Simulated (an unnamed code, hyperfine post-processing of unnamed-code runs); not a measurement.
# Reading the 7Li spectrum of LiFePO4

Calculated values: DFT, PBEsol+U, plane-wave PAW, default files (PAW set soft_2), collinear spin, scalar-relativistic (unnamed code), contact and point-dipole shifts scaled to 320 K with Θ = 0 K (a pure Curie law); spin-only moments, above the ordering temperature.

```cif
data_structure
_symmetry_space_group_name_H-M 'P 1'
_symmetry_Int_Tables_number 1
_cell_length_a 4.7993
_cell_length_b 10.4144
_cell_length_c 7.8739
_cell_angle_alpha 90.000
_cell_angle_beta 127.539
_cell_angle_gamma 90.000
_cell_volume 312.06
loop_
_atom_site_label
_atom_site_type_symbol
_atom_site_fract_x
_atom_site_fract_y
_atom_site_fract_z
_atom_site_occupancy
Fe1 Fe 0.00000 0.50000 0.50000 1
Fe2 Fe 0.00000 0.00000 0.00000 1
Fe3 Fe 0.50000 0.50000 0.00000 1
Fe4 Fe 0.50000 0.00000 0.50000 1
P5 P 0.32960 0.90645 0.75000 1
P6 P 0.32960 0.59355 0.25000 1
P7 P 0.67040 0.40645 0.75000 1
P8 P 0.67040 0.09355 0.25000 1
O9 O 0.65024 0.84223 0.95403 1
O10 O 0.24213 0.84224 0.54591 1
O11 O 0.65024 0.65777 0.45403 1
O12 O 0.24213 0.65776 0.04591 1
O13 O 0.34976 0.34223 0.54597 1
O14 O 0.75787 0.34224 0.95409 1
O15 O 0.75787 0.15776 0.45409 1
O16 O 0.34976 0.15777 0.04597 1
O17 O 0.00451 0.91569 0.75003 1
O18 O 0.00451 0.58431 0.25003 1
O19 O 0.99549 0.41569 0.74997 1
O20 O 0.99549 0.08431 0.24997 1
O21 O 0.53390 0.95401 0.25000 1
O22 O 0.53390 0.54599 0.75000 1
O23 O 0.46610 0.45401 0.25000 1
O24 O 0.46610 0.04599 0.75000 1
Li25 Li 0.75270 0.78903 0.25006 1
Li26 Li 0.75270 0.71097 0.75006 1
Li27 Li 0.24730 0.28903 0.24994 1
Li28 Li 0.24730 0.21097 0.74994 1
```

7Li MAS at 4.7 T (77.8 MHz), 60 kHz, 320 K; contact and dipolar shift alone, no orbital or quadrupolar part; lines under 1.5 % of the strongest are left out. NMR lines, with heights relative to the strongest:

| position (ppm) | intensity |
| --- | --- |
| -697.1 | 14 |
| 74.3 | 100 |
| 845.8 | 10 |
| 1617.2 | 3.0 |

Q: Find the isotropic shifts among the lines and assign them to the Li sites.

Sidebands are spaced by 771 ppm (the spinning rate over the resonance of 77.8 MHz). An isotropic line need not be the tallest: it is the area-weighted centre of its own family of sidebands, and the one that stays put when the rate is changed. Isotropic shifts: 74 ppm for atom 25 and the 3 atoms equivalent to it (6 Fe through links of 94° (4), 111° (2) and 122° (2)), reduced anisotropy 996 ppm.

Cost of the run (unnamed code, SCF and fields at the nuclei, PBEsol+U, spin-polarised, LiFePO4, 28 atoms, k-mesh 6×3×4, cutoff 420 eV): 2.7 min of wall time on 4 threads of Arm Neoverse V1, shared host.

[Logs are printed without paths, hosts, clocks, repeated set-up lines and the standing remarks that a program may print on its own settings, such as how far it seeks lower states.]

[Hosts, paths, dates, database ids (printed as entryN), source tags and the programs' standing remarks are cut or masked in the printed files.]
